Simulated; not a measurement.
**InSe (P-6m2): the dielectric response by several routes**

Wanted: ε∞ of InSe (P-6m2) from perturbation theory, a sum over states and the RPA step of G0W0, with cost.

Program: an electronic-structure code. Level of theory: linear response on LDA, plane waves, PAW. Results are calculated unless marked as measured.

## 1. The starting structure

The structure is hexagonal, space group P-6m2 (No. 187). Conventional cell: a = 3.975 Å, b = 3.975 Å, c = 16.264 Å, α = 90.00°, β = 90.00°, γ = 120.00°. Nearest to In lie 3 Se at 2.62 Å and 1 In at 2.74 Å. In has 3 Se at 2.62 Å and 1 In at 2.74 Å nearest. Nearest to Se lie 3 In at 2.62 Å. Nearest to Se lie 3 In at 2.62 Å. Farther neighbours and most contacts between anions are not listed.

The structure was relaxed with LDA. The runs that relaxed it are not among those shown. The default PAW set here is soft_2. Its files were made with PBE.

## 2. Response to a homogeneous field

The response to a uniform field gives ε∞, a yardstick for the screening that GW builds on its mesh.

This step: dielectric response by perturbation theory, LDA, plane waves, PAW.

input.yaml reads:

```yaml
crystal:
  lattice:
    - [3.9748709455, 0.0, 0.0]
    - [-1.9874354728, 3.4423392156, 0.0]
    - [0.0, 0.0, 16.2636494814]
  atoms:
    - { symbol: In, position: [0.0, 0.0, 0.5842950809] }
    - { symbol: In, position: [0.0, 0.0, 0.4157049191] }
    - { symbol: In, position: [0.3333333333, 0.6666666667, 0.9156997426] }
    - { symbol: In, position: [0.3333333333, 0.6666666667, 0.0843002574] }
    - { symbol: Se, position: [0.6666666667, 0.3333333333, 0.8378264049] }
    - { symbol: Se, position: [0.6666666667, 0.3333333333, 0.1621735951] }
    - { symbol: Se, position: [0.3333333333, 0.6666666667, 0.6621026916] }
    - { symbol: Se, position: [0.3333333333, 0.6666666667, 0.3378973084] }
kpoints:
  mp_grid: { grid: [6, 6, 2] }
hamiltonian:
  xc: lda
scf:
  occupations: { method: fixed }
dielectric: {}
```

Started as:

```console
> dft run input.yaml --threads 3 --pin off --max-ram 92160MiB --backend cuda --events-out ev --progress --plain --runs-dir out --devices 1 --max-vram 13GiB
```

Numbers of over 12 decimals in the logs are rounded to 6 here.

The program printed:

```text
GPUs: using 1 of 1 available (devices: 1).
Engine: dft, x86_64-unknown-linux-gnu
Pseudopotentials: kind: paw
Pseudopotential: In, paw, valence charge 13, recommended cutoff 420 eV (normal), In.paw
Pseudopotential: Se, paw, valence charge 16, recommended cutoff 420 eV (normal), Se.paw
Functional definition: SPW92
  exchange = slater_x
  correlation = pw_c
device memory: the entry about to start is reckoned to put 4.5 GiB on a device that reports 33.2 GiB free (of which the cap on the GPU budget leaves the run 13.0 GiB)
GPU FFT provider: cuFFT
GPU libraries: cuBLAS 13.8.2, cuFFT 12.4.0, cuSOLVER 12.3.4
Crystal: 8 atoms, lattice volume = 222.533 Å³
Basis set: ecut = 420 eV, 4387 PW (Γ), exchange–correlation on 54×54×240 points (8 copies of the dense FFT grid, shifted against one another)
Bands: 70, of which v1, the nominal top of the filled ones, is band 58 counted from 1 (57 counted from 0)
Symmetry: 12 space group operations
k-points: 26 of 72 (irreducible under 2 space group operations, time reversal used)
Non-local potential: In, projectors of the file, l = 0: 2, l = 1: 2, l = 2: 2, l = 3: 2
Non-local potential: Se, projectors of the file, l = 0: 2, l = 1: 2, l = 2: 3, l = 3: 1
PAW form: soft (Blöchl's): semilocal exchange-correlation on the pseudo side does not see the compensation charge
PAW frozen core: In, regenerated for the run's functional, and the local potential with it (the file was generated under x = pbe(κ = 0.804, μ = 0.219515), c = pbe(β = 0.066725))
PAW frozen core: Se, regenerated for the run's functional, and the local potential with it (the file was generated under x = pbe(κ = 0.804, μ = 0.219515), c = pbe(β = 0.066725))
PAW one-centre angular grid: In, 590 points (default); XC on 64 Gauss nodes
PAW one-centre angular grid: Se, 590 points (default); XC on 64 Gauss nodes
Initial density: superposition of atomic densities (neutral atoms: chi_scale 0, normalization atom), corrected by the library's trained network
Initial wavefunctions: pseudopotential atomic-orbital guess
GPU buffer pool allocated for 87480 grid points (all kernels)
GPU transforms: local potential and band sums: pruned to the plane-wave sphere, on 27×27×120
Functional: x = slater, c = lda
SCF iter   1: F=—  HF=-43365.519379 eV  |F-HF|=—  |Δ(HF+E_count)|=         —  Δρ=6.88e-3  dr2=1.11e-1  ethr=1.77e-3  ⟨swp⟩=5.0  Hψ=6154  notcnv=0  defer=249
preconditioner: auto → Resta (q_TF=auto, 2.448 Å⁻¹)  ε∞=3.4  [insulator: Δε(μ)=0.149 eV  Ē_g=13.932 eV  n_scr=66 (ndim 8)  ℏωp=21.7 eV  f_vac=0.064  ε∞_Penn≈3.4]
SCF iter   2: F=—  HF=-43365.491272 eV  |F-HF|=—  |Δ(HF+E_count)|=   2.81e-2  Δρ=2.86e-3  dr2=1.00e-2  ethr=9.59e-5  ⟨swp⟩=3.2  Hψ=3154  notcnv=0  defer=257
SCF iter   3: F=—  HF=-43365.489374 eV  |F-HF|=—  |Δ(HF+E_count)|=   1.90e-3  Δρ=9.15e-4  dr2=1.41e-3  ethr=8.63e-6  ⟨swp⟩=2.0  Hψ=2660  notcnv=0  defer=260
SCF iter   4: F=—  HF=-43365.489367 eV  |F-HF|=—  |Δ(HF+E_count)|=   7.29e-6  Δρ=2.35e-4  dr2=1.18e-4  ethr=1.22e-6  ⟨swp⟩=2.0  Hψ=1997  notcnv=0  defer=259
SCF iter   5: F=—  HF=-43365.488905 eV  |F-HF|=—  |Δ(HF+E_count)|=   4.61e-4  Δρ=4.60e-5  dr2=5.07e-6  ethr=1.01e-7  ⟨swp⟩=2.6  Hψ=2993  notcnv=0  defer=200
SCF iter   6: F=—  HF=-43365.489245 eV  |F-HF|=—  |Δ(HF+E_count)|=   3.40e-4  Δρ=1.29e-5  dr2=1.00e-6  ethr=4.37e-9  ⟨swp⟩=2.0  Hψ=3024  notcnv=0  defer=200
SCF iter   7: F=—  HF=-43365.489245 eV  |F-HF|=—  |Δ(HF+E_count)|=   1.87e-7  Δρ=4.71e-6  dr2=1.12e-7  ethr=8.65e-10  ⟨swp⟩=2.0  Hψ=3024  notcnv=0  defer=200
SCF iter   8: F=—  HF=-43365.489245 eV  |F-HF|=—  |Δ(HF+E_count)|=   1.62e-8  Δρ=1.77e-6  dr2=1.43e-8  ethr=9.64e-11  ⟨swp⟩=2.0  Hψ=3128  notcnv=0  defer=200
SCF iter   9: F=—  HF=-43365.489245 eV  |F-HF|=—  |Δ(HF+E_count)|=   2.87e-9  Δρ=5.29e-7  dr2=9.54e-10  ethr=1.23e-11  ⟨swp⟩=2.0  Hψ=3128  notcnv=0  defer=200
SCF iter  10: F=-43365.489245 eV  HF=-43365.489245 eV  |F-HF|=2.91e-11  |Δ(HF+E_count)|=  5.68e-10  Δρ=1.68e-7  dr2=8.42e-11  ethr=1.00e-12  ⟨swp⟩=10.2  Hψ=7774  notcnv=0
SCF 1 converged in 10 iterations: F = -43365.489245 eV  dr2 = 8.42e-11
  greatest PAW one-centre occupation: 1.000 electrons in one spin orbital (limit 2), on the Se atom at site 7 (counted from 0), in its partial waves of l = 2
the response reads at least the filled bands of the reference SCF and the lowest empty band at each k-point, and that SCF's band table does not vouch for those bands. The notice of the band table in this run's record says why
device memory: the entry about to start is reckoned to put 1.2 GiB on a device that reports 36.1 GiB free (of which the cap on the GPU budget leaves the run 12.9 GiB)
NSCF: frozen V_eff on 1 k-points
device memory: the entry about to start is reckoned to put 0.1 GiB (of the 0.2 GiB reckoned in all, the device holds 0.2 GiB already) on a device that reports 36.1 GiB free (of which the cap on the GPU budget leaves the run 12.9 GiB)
device memory: the entry about to start is reckoned to put 2.9 GiB (of the 3.0 GiB reckoned in all, the device holds 0.2 GiB already) on a device that reports 36.1 GiB free (of which the cap on the GPU budget leaves the run 12.9 GiB)
DFPT response loops at Γ: preconditioner auto → Resta (q_TF=auto, 2.448 Å⁻¹)  ε∞=18.7 (no band partly filled); β = 1.00, the filter's whole step (`scf.mixing.beta` (0.50) is not read by the response loops at its default; to damp them type it under 1.00, their step now; it binds the ground state too); Broyden in place of MSR1
── the response to a field inside a basis, on 12×12×8 k-points: an SCF that follows is theirs, and a resumed run solves both again ──
device memory: the entry about to start is reckoned to put 1.8 GiB on a device that reports 44.5 GiB free (of which the cap on the GPU budget leaves the run 12.9 GiB)
GPU FFT provider: cuFFT
GPU libraries: cuBLAS 13.8.2, cuFFT 12.4.0, cuSOLVER 12.3.4
Bands: 59, of which v1, the nominal top of the filled ones, is band 58 counted from 1 (57 counted from 0)
k-points: 168
Initial density: handed on by an earlier stage of this run
Initial wavefunctions: pseudopotential atomic-orbital guess (no wavefunctions were taken with the density)
GPU buffer pool allocated for 87480 grid points (all kernels)
GPU transforms: band sums: pruned to the plane-wave sphere, on 27×27×120
Eigensolver: Dense (168 Hₖ)
SCF iter   1: F=—  HF=-43365.269632 eV  |F-HF|=—  |Δ(HF+E_count)|=         —  Δρ=3.44e-4  dr2=2.46e-4  ethr=1.00e-1
preconditioner: auto → Resta (q_TF=auto, 2.448 Å⁻¹)  ε∞=4.3  [insulator: Δε(μ)=0.198 eV  Ē_g=11.868 eV  n_scr=66 (ndim 8)  ℏωp=21.7 eV  f_vac=0.058  ε∞_Penn≈4.3]
SCF iter   2: F=—  HF=-43365.269593 eV  |F-HF|=—  |Δ(HF+E_count)|=   3.86e-5  Δρ=1.76e-4  dr2=5.49e-5  ethr=2.12e-7
SCF iter   3: F=—  HF=-43365.269592 eV  |F-HF|=—  |Δ(HF+E_count)|=   1.27e-6  Δρ=5.15e-5  dr2=7.27e-6  ethr=4.73e-8
SCF iter   4: F=—  HF=-43365.269592 eV  |F-HF|=—  |Δ(HF+E_count)|=   1.35e-7  Δρ=1.22e-5  dr2=5.35e-7  ethr=6.27e-9
SCF iter   5: F=-43365.269592 eV  HF=-43365.269592 eV  |F-HF|=8.56e-9  |Δ(HF+E_count)|=   2.86e-8  Δρ=4.95e-6  dr2=7.44e-8  ethr=4.61e-10
SCF 1 converged in 5 iterations: F = -43365.269592 eV  dr2 = 7.44e-8
  greatest PAW one-centre occupation: 1.000 electrons in one spin orbital (limit 2), on the Se atom at site 5 (counted from 0), in its partial waves of l = 2
device memory: the entry about to start is reckoned to put 0.1 GiB (of the 1.4 GiB reckoned in all, the device holds 1.3 GiB already) on a device that reports 40.8 GiB free (of which the cap on the GPU budget leaves the run 11.8 GiB)
device memory: the entry about to start is reckoned to put 10.0 GiB on a device that reports 44.0 GiB free (of which the cap on the GPU budget leaves the run 12.6 GiB)
DFPT response loops at Γ: preconditioner auto → Resta (q_TF=auto, 2.448 Å⁻¹)  ε∞=17.4 (no band partly filled); β = 1.00, the filter's whole step (`scf.mixing.beta` (0.50) is not read by the response loops at its default; to damp them type it under 1.00, their step now; it binds the ground state too); Broyden in place of MSR1
SCF converged after 10 iterations
Free energy (F): -43365.489245 eV
Harris-Foulkes:  -43365.489245 eV  (|F-HF|=2.91e-11)
Internal energy: -43365.489245 eV  (E = F + TS)
E sigma→0 (E₀):  -43365.489245 eV
Fermi energy:    7.715535 eV
--- Per-component energies (eV) ---
  E_band       = -1801.259615
  E_kinetic    = 1453.702301
  E_local      = -15472.625304  (includes V_loc(G=0)·N_el)
  E_nonlocal   = -875.677763
  E_hartree    = 7126.328020
  E_xc         = -1268.830866
  E_vxc        = -798.800922  (∫ρ·V_xc dr)
  E_paw        = -23370.258375  (= ΣΔE_a)
  E_vpaw       = -360.511579  (= ΣTr[D̂ρ^β])
  E_aug_tail   = -0.002296  (compensation charges beyond the density's cutoff)
  E_ewald      = -10968.132557
  E_core_change = 10.007595  (= ΣΔE_core)
  E_smearing   = -0.000000  (= −TS)
  E_closure    = -0.000000  (closes the sum)
  Σ components = -43365.489245   (vs F -43365.489245, Δ=0.00e0)
--- Band table (eV; the first three rows and the last of 26) ---
  k-point 0: bands = [... 54 lower, 6.4115, 6.5011, 6.5011, 7.7155, 7.8869, 9.4134, 9.6113, 9.6843, ... 8 higher]
  k-point 1: bands = [... 54 lower, 6.4668, 6.4668, 6.6102, 6.6579, 8.8027, 8.9060, 9.6688, 9.6972, ... 8 higher]
  k-point 2: bands = [... 54 lower, 6.1196, 6.2528, 6.4411, 7.4406, 9.2184, 9.7717, 10.2098, 10.3595, ... 8 higher]
  k-point 25: bands = [... 54 lower, 5.3984, 5.5232, 6.0381, 6.1234, 9.2861, 9.5267, 9.7302, 10.0486, ... 8 higher]
--- Dielectric response (ions clamped): 3 representative field directions + reference, inside a basis on a mesh of 1152 k-points (Σ response iterations 21) ---
  ε∞ (high-frequency dielectric tensor):
        8.936031     0.000000     0.000000
        0.000000     8.936031    -0.000000
        0.000000    -0.000000    13.478842
  Born effective charges Z* (e; rows j = field, columns β = displacement):
    site 0:
         2.37619    0.00000   -0.00000
         0.00000    2.37619   -0.00000
        -0.00000   -0.00000    1.26549
    site 1:
         2.37619    0.00000    0.00000
         0.00000    2.37619    0.00000
         0.00000    0.00000    1.26549
    site 2:
         2.31899    0.00000    0.00000
         0.00000    2.31899    0.00000
         0.00000    0.00000    1.36539
    site 3:
         2.31899    0.00000   -0.00000
         0.00000    2.31899   -0.00000
        -0.00000   -0.00000    1.36539
    site 4:
        -2.36061   -0.00000    0.00000
        -0.00000   -2.36061    0.00000
         0.00000    0.00000   -1.36352
    site 5:
        -2.36061   -0.00000   -0.00000
        -0.00000   -2.36061   -0.00000
        -0.00000   -0.00000   -1.36352
    site 6:
        -2.33457   -0.00000   -0.00000
        -0.00000   -2.33457   -0.00000
        -0.00000   -0.00000   -1.26736
    site 7:
        -2.33457   -0.00000    0.00000
        -0.00000   -2.33457    0.00000
         0.00000    0.00000   -1.26736
  Z* charge neutrality: 5.211e-2 e pre-enforcement
  solved inside a basis spanned on kpoints, on 12×12×8 k-points transformed towards the longest dipole: ε∞ is read to err by 1.1e-1, Z* by 3.2e-2 e (field_mesh: kpoints solves on kpoints); Z* is corrected for what the basis lacks
```

Elapsed: 2.2 min, on 1 × NVIDIA H100 80GB HBM3 (shared by 6 runs) with 3 threads of AMD EPYC 7R13 (Zen 3), shared host; peak memory 9.9 GiB.

This step gave:

- stated error of ε∞: 0.11

One over ε∞ averages 0.10, well under the quarter of exact exchange in PBE0, which by this rule of thumb may open the gap too far.

High-frequency dielectric tensor:

```
 8.94  0.00  0.00
 0.00  8.94  0.00
 0.00  0.00 13.48
```

Born effective charge (e), principal values of the symmetric part by kind of site:

```csv
atom,atoms with these values,low,middle,high,mean
In1,2,1.27,2.38,2.38,2.01
In3,2,1.37,2.32,2.32,2.00
Se5,2,-2.36,-2.36,-1.36,-2.03
Se7,2,-2.33,-2.33,-1.27,-1.98
```

In full for In1:

```
2.38 0.00 0.00
0.00 2.38 0.00
0.00 0.00 1.27
```

## 3. Independent-particle spectrum

The independent-particle spectrum shows where the oscillator strength lies, before excitons and local fields.

This step: independent-particle optics on LDA, plane waves, PAW.

input.yaml, as its differences from that of step 2:

```diff
@@ -20,2 +20,4 @@
   occupations: { method: fixed }
-dielectric: {}
+  n_extra_bands: 152
+output:
+  optics: { e_range: [0, 25], de: 0.1, sigma: 0.2 }
```

The program printed:

```text
[...]
GPUs: using 1 of 1 available (devices: 1).
[...]
GPU FFT provider: cuFFT
GPU libraries: cuBLAS 13.8.2, cuFFT 12.4.0, cuSOLVER 12.3.4
Crystal: 8 atoms, lattice volume = 222.533 Å³
Basis set: ecut = 420 eV, 4387 PW (Γ)
Bands: 210, of which v1, the nominal top of the filled ones, is band 58 counted from 1 (57 counted from 0)
Symmetry: 12 space group operations
[...]
k-points: 14 of 72 (time reversal used)
[...]
GPU buffer pool allocated for 87480 grid points (all kernels)
[...]
SCF iter   1: F=—  HF=-43365.520510 eV  |F-HF|=—  |Δ(HF+E_count)|=         —  Δρ=6.65e-3  dr2=1.08e-1  ethr=1.77e-3  ⟨swp⟩=4.0  Hψ=9846  notcnv=0  defer=2061
[...]
SCF iter  11: F=-43365.489245 eV  HF=-43365.489245 eV  |F-HF|=7.28e-12  |Δ(HF+E_count)|=  7.28e-12  Δρ=1.55e-8  dr2=5.41e-13  ethr=1.00e-12  ⟨swp⟩=11.7  Hψ=22971  notcnv=0
SCF 1 converged in 11 iterations: F = -43365.489245 eV  dr2 = 5.41e-13
[...]
Optics k sum: 0 of 14 k-points
Optics k sum: 1 of 14 k-points
[...]
Optics k sum: 14 of 14 k-points
[...]
SCF converged after 11 iterations
Free energy (F): -43365.489245 eV
[...]
Internal energy: -43365.489245 eV  (E = F + TS)
E sigma→0 (E₀):  -43365.489245 eV
Fermi energy:    7.715535 eV
[...]
--- Band table (eV; the first three rows and the last of 14) ---
  k-point 0: bands = [... 54 lower, 6.4115, 6.5011, 6.5011, 7.7155, 7.8869, 9.4134, 9.6113, 9.6843, ... 148 higher]
  k-point 1: bands = [... 54 lower, 6.4668, 6.4668, 6.6102, 6.6579, 8.8027, 8.9060, 9.6688, 9.6972, ... 148 higher]
  k-point 2: bands = [... 54 lower, 6.1196, 6.2528, 6.4411, 7.4406, 9.2184, 9.7717, 10.2098, 10.3595, ... 148 higher]
  k-point 13: bands = [... 54 lower, 5.0572, 5.4397, 5.6484, 6.0677, 9.0641, 9.4090, 9.9001, 10.2316, ... 148 higher]
```

It took 4.1 min on 1 × NVIDIA H100 80GB HBM3 (shared by 6 runs) with 3 threads; peak memory 2.5 GiB.

This step gave:

* ε∞ without local fields (xx, yy, zz): 9.798, 9.798, 16.64
* electrons in the f-sum (xx, yy, zz): 72.57, 72.57, 72.22
* bands in the explicit sum (the static value is completed to all bands): 210

The sum gives ε∞ = 9.80 and 16.64 without local fields.

The ε₂ has structure finer than the step of the table below, so its rows give means over 1 eV, whole bins alone (the curve runs from 0 to 25 eV). Peaks (eV: height): xx=yy 3.5: 17.5, 6.1: 10.5; zz 3.2: 18.9.

Independent particles, no local fields, Gaussian width 0.2 eV. ε₂ against photon energy; means over each step:

| photon energy (eV) | xx=yy | zz |
| --- | --- | --- |
| 1 | 0.337 | 3.00 |
| 2 | 1.68 | 3.93 |
| 3 | 9.25 | 16.3 |
| 4 | 15.8 | 9.56 |
| 5 | 9.94 | 7.52 |
| 6 | 9.03 | 7.02 |
| 7 | 4.87 | 3.93 |
| 8 | 2.60 | 2.86 |
| 9 | 2.08 | 2.65 |
| 10 | 1.52 | 1.77 |
| 11 | 1.04 | 1.27 |
| 12 | 0.662 | 0.985 |
| 13 | 0.521 | 0.776 |
| 14 | 0.481 | 0.542 |
| 15 | 0.420 | 0.468 |
| 16 | 0.396 | 0.519 |
| 17 | 0.378 | 0.494 |
| 18 | 0.361 | 0.539 |
| 19 | 0.465 | 0.465 |
| 20 | 0.311 | 0.227 |
| 21 | 0.308 | 0.306 |
| 22 | 0.256 | 0.267 |
| 23 | 0.218 | 0.224 |
| 24 | 0.228 | 0.237 |

Independent particles, no local fields, Gaussian width 0.2 eV. The loss function by photon energy; read off at these points:

| photon energy (eV) | xx=yy | zz |
| --- | --- | --- |
| 0.00 | 0 | 0 |
| 0.50 | 0.00157 | 0.0249 |
| 1.00 | 0.00279 | 0.0218 |
| 1.50 | 0.00570 | 0.0177 |
| 2.00 | 0.00957 | 0.0142 |
| 2.50 | 0.0150 | 0.0223 |
| 3.00 | 0.0219 | 0.0425 |
| 3.50 | 0.0405 | 0.0721 |
| 4.00 | 0.0589 | 0.0990 |
| 4.50 | 0.0654 | 0.161 |
| 5.00 | 0.108 | 0.120 |
| 5.50 | 0.130 | 0.147 |
| 6.00 | 0.100 | 0.141 |
| 6.50 | 0.0943 | 0.126 |
| 7.00 | 0.122 | 0.178 |
| 7.50 | 0.156 | 0.293 |
| 8.00 | 0.202 | 0.344 |
| 8.50 | 0.269 | 0.284 |
| 9.00 | 0.293 | 0.29 |
| 9.50 | 0.326 | 0.366 |
| 10.00 | 0.367 | 0.403 |
| 10.50 | 0.425 | 0.477 |
| 11.00 | 0.474 | 0.578 |
| 11.50 | 0.592 | 0.686 |
| 12.00 | 0.821 | 0.871 |
| 12.50 | 1.18 | 0.926 |
| 13.00 | 1.58 | 1.12 |
| 13.50 | 1.95 | 1.39 |
| 14.00 | 2.13 | 1.85 |
| 14.30 | 2.05 | 2.02 |
| 14.50 | 1.99 | 1.92 |
| 15.00 | 2.20 | 1.94 |
| 15.20 | 2.27 | 1.73 |
| 15.50 | 1.97 | 1.44 |
| 16.00 | 1.43 | 1.29 |
| 16.50 | 1.36 | 1.21 |
| 17.00 | 1.57 | 1.47 |
| 17.50 | 1.07 | 1.02 |
| 18.00 | 0.761 | 1.06 |
| 18.50 | 0.840 | 1.02 |
| 19.00 | 1.22 | 2.05 |
| 19.10 | 1.33 | 2.26 |
| 19.20 | 1.36 | 2.15 |
| 19.50 | 1.13 | 1.37 |
| 20.00 | 0.819 | 0.747 |
| 20.50 | 0.811 | 0.628 |
| 21.00 | 0.700 | 0.701 |
| 21.50 | 0.763 | 0.754 |
| 22.00 | 0.611 | 0.647 |
| 22.50 | 0.512 | 0.532 |
| 23.00 | 0.445 | 0.475 |
| 23.50 | 0.419 | 0.403 |
| 24.00 | 0.391 | 0.404 |
| 24.50 | 0.409 | 0.444 |
| 25.00 | 0.376 | 0.387 |

(Continued in part 2 of 2.)

[Paths, hosts, dates, memory and timing lines, banners, echoed tables and standing remarks are left out of the program output.]

[Logs are printed without paths, hosts, clocks, repeated set-up lines and the standing remarks that a program may print on its own settings, such as how far it seeks lower states.]

[Runs of the session that timed out or met a known fault of the program may be left out.]

[Cells called generated may have been cut or substituted from an entry of the Crystallography Open Database or the Materials Project.]

[Hosts, paths, dates, database ids (printed as entryN), source tags and the programs' standing remarks are cut or masked in the printed files.]
